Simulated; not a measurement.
## Liquid 96GeO2-4CaO (mol %) at 2500 K (71 atoms): cheaper and dearer calculations compared

One fixed geometry of liquid 96GeO2-4CaO (mol %) at 2500 K (71 atoms) is solved on a ladder of settings. A setting counts as converged where the r.m.s. difference of forces stays under 1 % of the r.m.s. force.

Calculated with an electronic-structure code; Kohn-Sham DFT, PBE, PAW (set soft_2), plane waves.

## 1. The starting structure

The cell holds 71 atoms: 23 Ge, 1 Ca and 47 O. Its edges and angles: a = 10.367 Å, b = 10.367 Å, c = 10.367 Å, α = 90.0°, β = 90.0°, γ = 90.0°. 71 atoms (23 Ge, 1 Ca, 47 O) placed at random at 3.67 g/cm³, melted at 4000 K for 10 ps at fixed volume with the Morse and Coulomb pair potential with partial charges (Pedone, Malavasi, Menziani, Cormack and Segre, J. Phys. Chem. B 110, 11780 (2006)). Snapshot at the end of a hold of 10 ps at 2500 K and fixed volume.

Limits known from the start: The starting topology of bonds comes from the classical model, and needn't be the one that DFT or experiment would give. The Brillouin zone is sampled at Γ only, in a cell whose shortest periodic width is 10 Å.

## 2. Plane-wave single point

The first run fixes the reference, at a cutoff of 420 eV.

Contents of input.yaml:

```yaml
crystal:
  lattice:
    - [10.367, 0.0, 0.0]
    - [0.0, 10.367, 0.0]
    - [0.0, 0.0, 10.367]
  atoms:
    - { symbol: Ge, position: [0.58961, 0.69418, 0.63574] }
    - { symbol: Ge, position: [0.50017, 0.58525, 0.3783] }
    - { symbol: Ge, position: [0.05557, 0.20063, 0.02724] }
    - { symbol: Ge, position: [0.77875, 0.08421, 0.42096] }
    - { symbol: Ge, position: [0.54075, 0.12326, 0.23694] }
    - { symbol: Ge, position: [0.03798, 0.80261, 0.76363] }
    - { symbol: Ge, position: [0.29327, 0.41297, 0.95233] }
    - { symbol: Ge, position: [0.41914, 0.41662, 0.66169] }
    - { symbol: Ge, position: [0.20401, 0.70894, 0.06211] }
    - { symbol: Ge, position: [0.44057, 0.9523, 0.7176] }
    - { symbol: Ge, position: [0.91956, 0.5917, 0.11374] }
    - { symbol: Ge, position: [0.32491, 0.98588, 0.01739] }
    - { symbol: Ge, position: [0.60977, 0.41931, 0.09862] }
    - { symbol: Ge, position: [0.82409, 0.02521, 0.85785] }
    - { symbol: Ge, position: [0.28369, 0.92824, 0.45734] }
    - { symbol: Ge, position: [0.62632, 0.17072, 0.68122] }
    - { symbol: Ge, position: [0.43624, 0.82934, 0.21729] }
    - { symbol: Ge, position: [0.70464, 0.76846, 0.03681] }
    - { symbol: Ge, position: [0.30564, 0.26576, 0.42977] }
    - { symbol: Ge, position: [0.93773, 0.55582, 0.58618] }
    - { symbol: Ge, position: [0.80666, 0.53624, 0.83843] }
    - { symbol: Ge, position: [0.97851, 0.35137, 0.32124] }
    - { symbol: Ge, position: [0.9766, 0.8193, 0.45751] }
    - { symbol: Ca, position: [0.10328, 0.33761, 0.6921] }
    - { symbol: O, position: [0.25607, 0.56276, 0.03074] }
    - { symbol: O, position: [0.73579, 0.9208, 0.97597] }
    - { symbol: O, position: [0.39253, 0.99984, 0.87229] }
    - { symbol: O, position: [0.01543, 0.44632, 0.50784] }
    - { symbol: O, position: [0.18079, 0.33134, 0.35884] }
    - { symbol: O, position: [0.43135, 0.0465, 0.13267] }
    - { symbol: O, position: [0.58119, 0.32125, 0.71389] }
    - { symbol: O, position: [0.62972, 0.67563, 0.48968] }
    - { symbol: O, position: [0.77082, 0.07962, 0.60165] }
    - { symbol: O, position: [0.68299, 0.09671, 0.81854] }
    - { symbol: O, position: [0.17738, 0.31205, 0.94294] }
    - { symbol: O, position: [0.39826, 0.68762, 0.29994] }
    - { symbol: O, position: [0.50425, 0.5502, 0.64804] }
    - { symbol: O, position: [0.32419, 0.90989, 0.61615] }
    - { symbol: O, position: [0.60961, 0.24538, 0.14899] }
    - { symbol: O, position: [0.18526, 0.8059, 0.88597] }
    - { symbol: O, position: [0.15865, 0.8362, 0.40291] }
    - { symbol: O, position: [0.41209, 0.89738, 0.37158] }
    - { symbol: O, position: [0.68654, 0.67681, 0.90925] }
    - { symbol: O, position: [0.30023, 0.82115, 0.10828] }
    - { symbol: O, position: [0.94141, 0.89766, 0.8379] }
    - { symbol: O, position: [0.50157, 0.08446, 0.6369] }
    - { symbol: O, position: [0.85158, 0.2312, 0.3938] }
    - { symbol: O, position: [0.58675, 0.50686, 0.24649] }
    - { symbol: O, position: [0.92537, 0.66887, 0.47162] }
    - { symbol: O, position: [0.45134, 0.41608, 0.01677] }
    - { symbol: O, position: [0.33395, 0.46301, 0.78348] }
    - { symbol: O, position: [0.45712, 0.19427, 0.35982] }
    - { symbol: O, position: [0.01705, 0.26126, 0.15478] }
    - { symbol: O, position: [0.53115, 0.82451, 0.70395] }
    - { symbol: O, position: [0.41474, 0.43828, 0.43973] }
    - { symbol: O, position: [0.70721, 0.42809, 0.95992] }
    - { symbol: O, position: [0.87506, 0.42675, 0.72361] }
    - { symbol: O, position: [0.31476, 0.31103, 0.59178] }
    - { symbol: O, position: [0.25831, 0.09653, 0.43882] }
    - { symbol: O, position: [0.5628, 0.79473, 0.12532] }
    - { symbol: O, position: [0.01014, 0.86157, 0.60154] }
    - { symbol: O, position: [0.80462, 0.64497, 0.71166] }
    - { symbol: O, position: [0.66654, 0.03672, 0.31125] }
    - { symbol: O, position: [0.06618, 0.70338, 0.15638] }
    - { symbol: O, position: [0.92406, 0.17024, 0.91699] }
    - { symbol: O, position: [0.92844, 0.56502, 0.958] }
    - { symbol: O, position: [0.90769, 0.47184, 0.22055] }
    - { symbol: O, position: [0.82314, 0.71782, 0.13018] }
    - { symbol: O, position: [0.15498, 0.06585, 0.02894] }
    - { symbol: O, position: [0.06671, 0.62822, 0.69596] }
    - { symbol: O, position: [0.86853, 0.94863, 0.39238] }
kpoints:
  mp_grid: { grid: [1, 1, 1] }
hamiltonian:
  xc: pbe
scf:
  occupations: { method: fermi_dirac, width: 0.025 }
output:
  forces: true
  stress: true
  populations: true
  dos:
    method: { smearing: { sigma: 0.1 } }
    de: 0.1
    projected: { site_lists: { Ca: [Ca], Ge: [Ge], O: [O] } }
  eigenvalues: true
  bader: true
  write_density: true
  write_potential: true
  volumetric_format: npy
  elf: true
```

Command:

```console
$ dft run input.yaml --threads 4 --pin off --max-ram 8192MiB --backend cpu --events-out ev --progress --plain --runs-dir out
```

Numbers of over 12 decimals in the logs are rounded to 6 here.

Log:

```text
Engine: dft, x86_64-unknown-linux-gnu
Pseudopotentials: kind: paw
Pseudopotential: Ge, paw, valence charge 14, recommended cutoff 420 eV (normal), Ge.paw
Pseudopotential: Ca, paw, valence charge 10, recommended cutoff 420 eV (normal), Ca.paw
Pseudopotential: O, paw, valence charge 6, recommended cutoff 420 eV (normal), O.paw
[... 5 lines on functional and potentials left out ...]
Crystal: 71 atoms, lattice volume = 1114.190 Å³
Basis set: ecut = 420 eV, 21879 PW (Γ), exchange–correlation on 144×144×144 points (8 copies of the dense FFT grid, shifted against one another)
Bands: 378, of which v1, the nominal top of the filled ones, is band 307 counted from 1 (306 counted from 0)
Symmetry: 1 space group operations
Space group: P1 (ITA 1), of the structure as read, at distance tolerance 1.0e-4 Å
k-points: 1
[... 7 lines on functional and potentials left out ...]
Initial density: superposition of atomic densities (neutral atoms: chi_scale 0, normalization atom), corrected by the library's trained network
Initial wavefunctions: pseudopotential atomic-orbital guess
Functional: x = pbe(κ = 0.804, μ = 0.219515), c = pbe(β = 0.066725)
SCF iter   1: F=—  HF=-127238.227478 eV  |F-HF|=—  |Δ(HF+E_count)|=         —  Δρ=4.65e-3  dr2=2.33e-1  ethr=1.77e-3  ⟨swp⟩=7.0  Hψ=1618  notcnv=0  defer=10
preconditioner: auto → Resta (q_TF=auto, 2.470 Å⁻¹)  ε∞=2.8  [insulator: Δε(μ)=0.613 eV  Ē_g=20.246 eV  σ=0.025 eV  W_gap=1.00  n_scr=256 (ndim 8)  ℏωp=27.5 eV  f_vac=0.265  D(μ)=0.00/eV (n_scr^D=0)  ε∞_Penn≈2.8]
SCF iter   2: F=—  HF=-127238.191591 eV  |F-HF|=—  |Δ(HF+E_count)|=   3.59e-2  Δρ=2.48e-3  dr2=4.44e-2  ethr=3.80e-5  ⟨swp⟩=2.0  Hψ=583  notcnv=0  defer=65
SCF iter   3: F=—  HF=-127238.186612 eV  |F-HF|=—  |Δ(HF+E_count)|=   4.98e-3  Δρ=1.07e-3  dr2=1.36e-2  ethr=7.24e-6  ⟨swp⟩=2.0  Hψ=475  notcnv=0  defer=65
SCF iter   4: F=—  HF=-127238.185584 eV  |F-HF|=—  |Δ(HF+E_count)|=   1.03e-3  Δρ=4.79e-4  dr2=2.61e-3  ethr=2.21e-6  ⟨swp⟩=2.0  Hψ=477  notcnv=0  defer=65
SCF iter   5: F=—  HF=-127238.185338 eV  |F-HF|=—  |Δ(HF+E_count)|=   2.46e-4  Δρ=1.97e-4  dr2=4.44e-4  ethr=4.24e-7  ⟨swp⟩=2.0  Hψ=468  notcnv=0  defer=65
SCF iter   6: F=—  HF=-127238.185410 eV  |F-HF|=—  |Δ(HF+E_count)|=   7.26e-5  Δρ=9.54e-5  dr2=1.01e-4  ethr=7.23e-8  ⟨swp⟩=2.0  Hψ=462  notcnv=0  defer=65
SCF iter   7: F=—  HF=-127238.185424 eV  |F-HF|=—  |Δ(HF+E_count)|=   1.35e-5  Δρ=3.25e-5  dr2=1.19e-5  ethr=1.64e-8  ⟨swp⟩=2.0  Hψ=494  notcnv=0  defer=65
SCF iter   8: F=—  HF=-127238.186841 eV  |F-HF|=—  |Δ(HF+E_count)|=   1.42e-3  Δρ=2.03e-5  dr2=4.47e-6  ethr=1.94e-9  ⟨swp⟩=2.0  Hψ=684  notcnv=0  defer=65
SCF iter   9: F=—  HF=-127238.186842 eV  |F-HF|=—  |Δ(HF+E_count)|=   6.39e-7  Δρ=5.83e-6  dr2=3.75e-7  ethr=7.27e-10  ⟨swp⟩=2.0  Hψ=619  notcnv=0  defer=65
SCF iter  10: F=—  HF=-127238.186842 eV  |F-HF|=—  |Δ(HF+E_count)|=   3.38e-7  Δρ=3.08e-6  dr2=1.03e-7  ethr=1.63e-11  ⟨swp⟩=19.0  Hψ=2783  notcnv=0
SCF iter  11: F=-127238.186842 eV  HF=-127238.186842 eV  |F-HF|=1.78e-9  |Δ(HF+E_count)|=   5.96e-8  Δρ=1.77e-6  dr2=3.44e-8  ethr=1.63e-11  ⟨swp⟩=9.0  Hψ=2315  notcnv=0
SCF 1 converged in 11 iterations: F = -127238.186842 eV  dr2 = 3.44e-8
  greatest PAW one-centre occupation: 0.999 electrons in one spin orbital (limit 2), on the Ge atom at site 20 (counted from 0), in its partial waves of l = 2
SCF converged after 11 iterations
Free energy (F): -127238.186842 eV
Harris-Foulkes:  -127238.186842 eV  (|F-HF|=1.78e-9)
Internal energy: -127238.186400 eV  (E = F + TS)
E sigma→0 (E₀):  -127238.186621 eV
Entropy (-TS):   -0.000442 eV (-0.006 meV/atom)
Fermi energy:    4.259412 eV
--- Per-component energies (eV) ---
  E_band       = -6309.535293
  E_kinetic    = 11089.372505
  E_local      = -96041.840208  (includes V_loc(G=0)·N_el)
  E_nonlocal   = 12129.639892
  E_hartree    = 40865.463396
  E_xc         = -5295.468410
  E_vxc        = -6025.372043  (∫ρ·V_xc dr)
  E_paw        = -54907.371155  (= ΣΔE_a)
  E_vpaw       = -9192.385101  (= ΣTr[D̂ρ^β])
  E_aug_tail   = 0.124590  (compensation charges beyond the density's cutoff)
  E_ewald      = -35078.107011
  E_smearing   = -0.000442  (= −TS)
  E_closure    = -0.000000  (closes the sum)
  Σ components = -127238.186842   (vs F -127238.186842, Δ=0.00e0)
--- Forces (eV/Å), atoms counted from 1 ---
  atom   1  Ge     0.97911089    -2.79423669     5.68224003
  atom   2  Ge     0.74873494    -3.94007268    -0.07691907
  atom   3  Ge     2.13758262    -3.79197721    -7.83087093
  atom   4  Ge     1.73171600    -0.34261841     2.64368410
  atom   5  Ge     0.51597004     2.85677926     1.10722305
  atom   6  Ge     5.10647272    -5.23367412    -2.92843688
  atom   7  Ge     6.83146823     5.70663131     0.45487704
  atom   8  Ge     4.75067407    -3.19047666    -3.14813396
  atom   9  Ge    -7.15089494    -2.53904755    -4.47367491
  atom  10  Ge    -1.35141361     2.98326124     0.63212574
  atom  11  Ge     3.76497298     2.00742731     1.53951216
  atom  12  Ge    -4.84667671     1.34378505     0.35810221
  atom  13  Ge    -2.33855346    -2.07421186    -0.28257714
  atom  14  Ge     1.19409039    -1.57390294     3.52892359
[...]
atom  70  O     -0.70998520     0.61980511     0.66462038
  atom  71  O      2.72236685    -3.37369198    -0.10262673
  max |Σ_I F_I| component: 3.14e-5 eV/Å
--- Stress (GPa, compression-positive) ---
        3.895287      -1.380559      -1.610632
       -1.380559       8.134647       2.377574
       -1.610632       2.377573       7.799627
  P = ⅓ Tr σ = 6.6099 GPa (66.099 kbar)
--- Band table (eV) ---
  k-point 0: bands = ["-37.0057", "-22.5408", "-22.4678", "-22.3156", [... 362 levels ...], "12.2650", "12.3632", "12.3960", "12.4359", "12.5456", "12.5601", "12.6354", "12.6813", "12.7282", "12.8398", "12.9489", "13.0680"]
--- Löwdin populations: 71 sites ---
  site symbol       q [e]
     0     Ge     12.3769
     1     Ge     12.4833
     2     Ge     12.3834
[...]
70      O      6.7468
  spilling = 0.005419 (of n_electrons = 614.000000)
--- Bader charges: 71 sites ---
  site symbol  charge [e]  shift [e]
     0     Ge      2.3999     0.0264
     1     Ge      2.2800     0.0184
     2     Ge      2.4564     0.0281
[...]
70      O     -1.2261     0.0112
  estimated error of the sums over rays = 5.0e-4 e
```

Run time: 2.6 min. Hardware: 4 threads of Intel Xeon 6975P-C (Granite Rapids), shared host; peak memory 1.6 GiB.

The run gave:

* free energy: -127238.1868 eV
* free energy per atom: -1792.0871 eV/atom
* SCF cycles: 11
* pressure: 6.61 GPa
* r.m.s. force component: 2.735 eV/Å
* longest force: 10.55 eV/Å
* Fermi energy: 4.259 eV
* gap (highest filled to lowest empty level): 0.3785 eV
* spilling of the projection: 0.005419

The r.m.s. force component of 2.7 eV/Å and the pressure of 6.6 GPa set the scale for the differences below.

## 3. Own harder PAW set (930 eV)

Another set of potentials is tried, to see how much of the result hangs on them. Both sets freeze the same number of core electrons. Besides, the cutoff goes from 420 to 930 eV.

This step: Kohn-Sham DFT, PBE, PAW (dft set), plane waves.

input.yaml, the sections that differ from step 2:

```yaml
hamiltonian:
  xc: pbe
  pseudopotentials: { kind: paw, source: dft }
output:
  forces: true
  stress: true
  populations: true
  dos:
    method: { smearing: { sigma: 0.15 } }
    de: 0.1
    projected: { site_lists: { Ca: [Ca], Ge: [Ge], O: [O] } }
  eigenvalues: true
# crystal, kpoints, scf: as in step 2
```

Log:

```text
[...]
Crystal: 71 atoms, lattice volume = 1114.190 Å³
Basis set: ecut = 930 eV, 71711 PW (Γ), exchange–correlation on 240×240×240 points (8 copies of the dense FFT grid, shifted against one another)
Bands: 378, of which v1, the nominal top of the filled ones, is band 307 counted from 1 (306 counted from 0)
Symmetry: 1 space group operations
[...]
k-points: 1
[...]
SCF iter   1: F=—  HF=-127352.575511 eV  |F-HF|=—  |Δ(HF+E_count)|=         —  Δρ=7.66e-2  dr2=5.99e1  ethr=3.10e-3  ⟨swp⟩=11.0  Hψ=2434  notcnv=0  defer=6
[...]
SCF iter  13: F=—  HF=-127335.784480 eV  |F-HF|=—  |Δ(HF+E_count)|=   7.21e-7  Δρ=4.59e-6  dr2=2.01e-7  ethr=4.77e-10  ⟨swp⟩=3.0  Hψ=504  notcnv=0  defer=65
SCF iter  14: F=-127335.784481 eV  HF=-127335.784480 eV  |F-HF|=2.09e-8  |Δ(HF+E_count)|=   1.41e-7  Δρ=2.69e-6  dr2=7.10e-8  ethr=1.63e-11  ⟨swp⟩=18.0  Hψ=3179  notcnv=0
SCF 1 converged in 14 iterations: F = -127335.784481 eV  dr2 = 7.10e-8
[...]
SCF converged after 14 iterations
Free energy (F): -127335.784481 eV
[...]
Internal energy: -127335.784064 eV  (E = F + TS)
E sigma→0 (E₀):  -127335.784272 eV
Entropy (-TS):   -0.000416 eV (-0.006 meV/atom)
Fermi energy:    4.900726 eV
[...]
Σ components = -127335.784481   (vs F -127335.784481, Δ=0.00e0)
--- Forces (eV/Å), atoms counted from 1 ---
  atom   1  Ge     0.93563985    -2.80718244     5.72517835
  atom   2  Ge     0.73094527    -3.94026430    -0.10717799
  atom   3  Ge     2.17171621    -3.86116290    -7.93184690
  atom   4  Ge     1.74793989    -0.35149788     2.62446319
[...]
atom  71  O      2.71580374    -3.36080258    -0.09220231
  max |Σ_I F_I| component: 1.22e-4 eV/Å
--- Stress (GPa, compression-positive) ---
        3.758399      -1.376703      -1.626189
       -1.376703       7.966682       2.391727
       -1.626189       2.391727       7.656633
  P = ⅓ Tr σ = 6.4606 GPa (64.606 kbar)
--- Band table (eV) ---
[...]
--- Löwdin populations: 71 sites ---
  site symbol       q [e]
     0     Ge     12.3410
     1     Ge     12.4567
     2     Ge     12.3471
[...]
70      O      6.7538
  spilling = 0.005972 (of n_electrons = 614.000000)
```

The job ended after 34 s (4 threads; peak memory 4.5 GiB).

Keys that differ from the reference: hamiltonian.pseudopotentials.kind = "paw" and hamiltonian.pseudopotentials.source = "dft".

Forces differ from the reference by 19 meV/Å r.m.s., 0.69 % of their size; the pressure by -0.15 GPa.

(Continued in part 2 of 4.)

[Logs are printed without paths, hosts, clocks, repeated set-up lines and the standing remarks that a program may print on its own settings, such as how far it seeks lower states.]

[Hosts, paths, dates, database ids (printed as entryN), source tags and the programs' standing remarks are cut or masked in the printed files.]
